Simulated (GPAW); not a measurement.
# Absorption of ultraviolet light in a thin MgS film: ray optics, a quarter-wave coating and interference

## Problem

A smooth film of rocksalt MgS lies on a thick transparent substrate and is lit from air at normal incidence. The photon energy is somewhat above the least direct gap of the computed band structure. In an ultraviolet detector, the share of light absorbed in the film limits how many carriers each incident photon can yield.

| quantity | symbol | value | unit | origin |
| --- | --- | --- | --- | --- |
| origin of the cell | $\text{cell}$ | measured (diffraction) | – | structure |
| k-point mesh of the calculation | $\mathbf{k}$ | 13×13×13 | – | setting of the run |
| Lorentzian broadening of the spectrum | $\eta$ | 0.1 | eV | setting of the run |
| least direct gap | $E_g^{dir}$ | 3.487 | eV | computed [1] |
| photon energy | $E$ | 4.38 | eV | chosen condition |
| ε₁ at that energy | $\varepsilon_1$ | 11.99 | – | computed [2] |
| ε₂ at that energy | $\varepsilon_2$ | 2.543 | – | computed [2] |
| film thickness | $d$ | 50 | nm | chosen condition |
| refractive index of the substrate | $n_s$ | 1.5 | – | chosen condition |

[1] Computed: GPAW 26.7.0, DFT, LDA, plane-wave PAW (GPAW data sets), scalar-relativistic, bands on a dense mesh at fixed density.

[2] Computed: GPAW 26.7.0, DFT, LDA, plane-wave PAW (GPAW data sets), scalar-relativistic, linear-response TDDFT, optical limit.

Constants: $hc$ = 1239.8 eV nm.

The starting structure for one or more of the runs came from the Crystallography Open Database.

1. Find the refractive index, the extinction coefficient and the absorption depth.
2. Find the absorbed share by adding the intensities of all passes through the film.
3. Find the quarter-wave coating that would cancel the front reflection.
4. Add amplitudes instead of intensities. How much does interference change the absorbed share, and would the change be similar at other thicknesses?

## The wave inside the crystal

The crystal is cubic, so a scalar $\varepsilon=\varepsilon_1+i\varepsilon_2$ describes its response. For a field $F(z)e^{-i\omega t}$ in a nonmagnetic medium, Maxwell's equations give

$$\frac{d^2F}{dz^2}+\frac{\omega^2}{c^2}\,\varepsilon F=0 .$$

The forward wave is $F\propto e^{2\pi iNz/\lambda}$, with $N=n+i\kappa$ and $N^2=\varepsilon$. Separating real and imaginary parts gives

$$n^2-\kappa^2=\varepsilon_1,\qquad 2n\kappa=\varepsilon_2,\qquad n^2+\kappa^2=|\varepsilon| .$$

Adding the first and third relations gives $n$, and the second then gives $\kappa$:

$$\lambda=\frac{hc}{E}=\frac{1239.8\ \text{eV nm}}{4.38\ \text{eV}}=283.1\ \text{nm}$$

$$|\varepsilon|=\sqrt{11.99^2+2.543^2}=12.26$$

$$n=\sqrt{\frac{|\varepsilon|+\varepsilon_1}{2}}=\sqrt{\frac{12.26+11.99}{2}}=3.482$$

$$\kappa=\frac{\varepsilon_2}{2n}=\frac{2.543}{2\times3.482}=0.3652$$

The intensity follows $|F|^2\propto e^{-4\pi\kappa z/\lambda}=e^{-\alpha z}$. With $10^7$ nm in a centimetre,

$$\alpha=\frac{4\pi\kappa}{\lambda}=\frac{4\pi\times0.3652}{283.1\ \text{nm}}\times10^7\ \frac{\text{nm}}{\text{cm}}=1.62\times10^5\ \text{cm}^{-1}.$$

The absorption depth $1/\alpha$ is about 62 nm, slightly more than the film thickness. One pass transmits

$$\tau=e^{-\alpha d}=\exp(-1.62\times10^5\times50\times10^{-7})=0.445 .$$

## Reflection and the sum of intensities

At a boundary from medium $a$ to medium $b$, the tangential electric and magnetic fields are continuous. The magnetic field is proportional to $N$ times the electric field and changes sign for the reflected wave, so

$$1+r=t,\qquad N_a(1-r)=N_bt,\qquad r=\frac{N_a-N_b}{N_a+N_b},\qquad R=|r|^2 .$$

For the front and back faces,

$$R_1=\frac{(3.482-1)^2+0.3652^2}{(3.482+1)^2+0.3652^2}=\frac{6.294}{20.22}=0.311$$

$$R_2=\frac{(3.482-1.5)^2+0.3652^2}{(3.482+1.5)^2+0.3652^2}=\frac{4.062}{24.95}=0.163$$

A share $1-R_1$ enters the film. Of this, $1-\tau$ is absorbed on the way down and $R_2\tau(1-\tau)$ on the way back. A fraction $R_1R_2\tau^2$ then starts the next round trip. Summing the geometric series gives

$$A=(1-R_1)(1-\tau)(1+R_2\tau)\sum_{m=0}^{\infty}(R_1R_2\tau^2)^m=\frac{(1-R_1)(1-\tau)(1+R_2\tau)}{1-R_1R_2\tau^2}.$$

This sum drops the phases and assumes that no light returns from the far side of the substrate. It also treats incident and reflected energy flows inside the absorbing film as independent, which requires $\kappa\ll n$.

The first downward pass alone gives

$$A_1=(1-0.311)(1-0.445)=0.382 .$$

All passes together give

$$A=\frac{(1-0.311)(1-0.445)(1+0.163\times0.445)}{1-0.311\times0.163\times0.445^2}=\frac{0.4101}{0.9900}=0.414 .$$

## The quarter-wave coating

Let $H$ be the magnetic field in units that make $H=NF$ for a forward wave. In a lossless layer of index $n_c$, the wave equation connects the fields at its lower face, $F$ and $H$, to those a distance $s$ above it:

$$F_s=F\cos\phi-\frac{iH}{n_c}\sin\phi,\qquad H_s=H\cos\phi-in_cF\sin\phi,\qquad \phi=\frac{2\pi n_cs}{\lambda}.$$

A quarter-wave layer has $\phi=\pi/2$. With $H/F=N$ below it, the ratio at its top is $H_s/F_s=n_c^2/N$. Matching to air then gives

$$r=\frac{1-n_c^2/N}{1+n_c^2/N}=\frac{N-n_c^2}{N+n_c^2}.$$

For weak absorption $N\approx n$, and the reflection vanishes when

$$n_c=\sqrt n=\sqrt{3.482}=1.87,\qquad d_c=\frac{\lambda}{4n_c}=\frac{283.1\ \text{nm}}{4\times1.87}=37.8\ \text{nm}.$$

The neglected $\kappa$ leaves a reflectivity of about $\kappa^2/4n^2$, or roughly 0.3 %. Light returned by the back face is not cancelled: about $R_2\tau^2$, or 3 % of the incident light, still leaves through the front in the ray picture.

## The sum of amplitudes

Let $r_1$ and $r_2$ be the amplitude reflections at the front and back faces, each for light going down, and let $p=e^{4\pi iNd/\lambda}$ be the factor for one round trip. From inside, the front face reflects with $-r_1$ and transmits with $1-r_1$. The reflected amplitudes add to

$$r=r_1+(1-r_1^2)r_2p\sum_{m=0}^{\infty}(-r_1r_2p)^m=\frac{r_1+r_2p}{1+r_1r_2p}.$$

This is Airy's formula. The same series for the transmitted wave gives

$$T=\frac{n_s|t_1t_2|^2|p|}{|1+r_1r_2p|^2},\qquad t_1=1+r_1,\quad t_2=1+r_2 .$$

The factor $n_s$ converts squared field to energy flow in the substrate.

amplitudes for the coherent sum: r = (r₁ + r₂p)/(1 + r₁r₂p), with R = ∣r∣², T = n_s∣t₁t₂∣²∣p∣/∣1 + r₁r₂p∣², t₁ = 1 + r₁, t₂ = 1 + r₂ (from n, κ, d and λ above):

| quantity | real part | imaginary part |
| --- | --- | --- |
| r₁ = (1 − N)/(1 + N) | −0.557 | −0.0361 |
| r₂ = (N − n_s)/(N + n_s) | 0.401 | 0.0439 |
| p = exp(4πiNd/λ) | 0.0559 | 0.441 |
| R and T of the film | 0.321 | 0.254 |

Air and substrate are lossless, so the film absorbs everything that is neither reflected nor transmitted:

$$1-0.321-0.254=0.425 .$$

The optical thickness in half wavelengths is

$$\frac{2nd}{\lambda}=\frac{2\times3.482\times50}{283.1}=1.23 .$$

## What interference changes

| quantity | estimate | reference | unit | estimate less reference |
| --- | --- | --- | --- | --- |
| absorbed share, all passes | 0.414 | 0.425 (a) | – | −0.011 (−2.6 %) |
| absorbed share, single pass | 0.382 | 0.425 (a) | – | −0.0430 (−10.1 %) |
| front-face reflectivity, against the reflectance of the whole film | 0.311 | 0.321 (a) | – | −0.010 (−3.1 %) |

(a) Exact coherent solution for the same film (Airy's formula with the complex index).

The reference is the exact optical solution for the same constants, so the comparison tests only how the passes are added. The single-pass estimate is low by 0.043. Later passes supply 0.032 of this, and the remaining 0.011 is the net effect of interference, including the small mixed energy flow of the two opposite waves in the absorbing film.

That remainder is small because of the chosen thickness. Reflections from the two faces tend to cancel at a whole number of half wavelengths and to add midway between whole numbers. At 1.23 the film lies almost halfway between these cases, and $p$ is nearly imaginary. Setting $p=+\tau$ and then $p=-\tau$ in Airy's formula, with all else fixed, gives absorbed shares of roughly one half and one third. The ray result would then miss by nearly 0.1, low in the first case and high in the second. A thickness change of about 10 nm is enough to reach either condition.

The close match between front-face and whole-film reflectance is also partly accidental. Light returned from the back face raises the film's reflectance, while the slight destructive interference lowers it.

## Use in a detector

The absorbed share multiplies the carrier collection efficiency to give the detector's external quantum efficiency. If the design can bear a 10 % relative error, the single-pass estimate already uses all of it. The ray sum fits at this thickness, but not near a fringe extreme. A smooth film this thin needs the amplitude sum even under broadband light. The ray sum becomes suitable when the optical thickness exceeds the coherence length or varies by half a wavelength or more across the beam.

The optical constants are the larger risk. A 10 % error in $\varepsilon_2$ changes the absorbed share by about 6 %, and $\varepsilon_2$ at a single energy depends on the k-point mesh and broadening. More seriously, the photon lies only 0.89 eV above the computed direct gap, while LDA commonly places the gap of such an ionic crystal too low by 1 eV or more. The photon may therefore lie below the direct edge of real MgS. Absorption would then depend on excitons near the edge and on weak phonon-assisted transitions across the indirect gap, neither of which is included in these constants.

The absorbed share found here should therefore not set a detector specification at this wavelength. For that purpose, $n$ and $\kappa$ should be measured on the film and put through the amplitude sum. MgS also reacts with moist air, so the antireflection layer should serve as a seal as well.

Measured cost of this study's runs, whether or not they are used above (GPAW, LDA, MgS, 2 atoms, cutoff 400 eV), all on 1 thread of Arm Neoverse V1, shared host:

| run | k-mesh | local-field cutoff | wall time |
| --- | --- | --- | --- |
| SCF | 7×7×7 | – | 4.8 s |
| states at fixed density | 13×13×13 | – | 39 s |
| dielectric function | 13×13×13 | 80 eV | 8.8 s |

Each time is that of one step. Some steps read the files of earlier runs, which need not all be listed here.
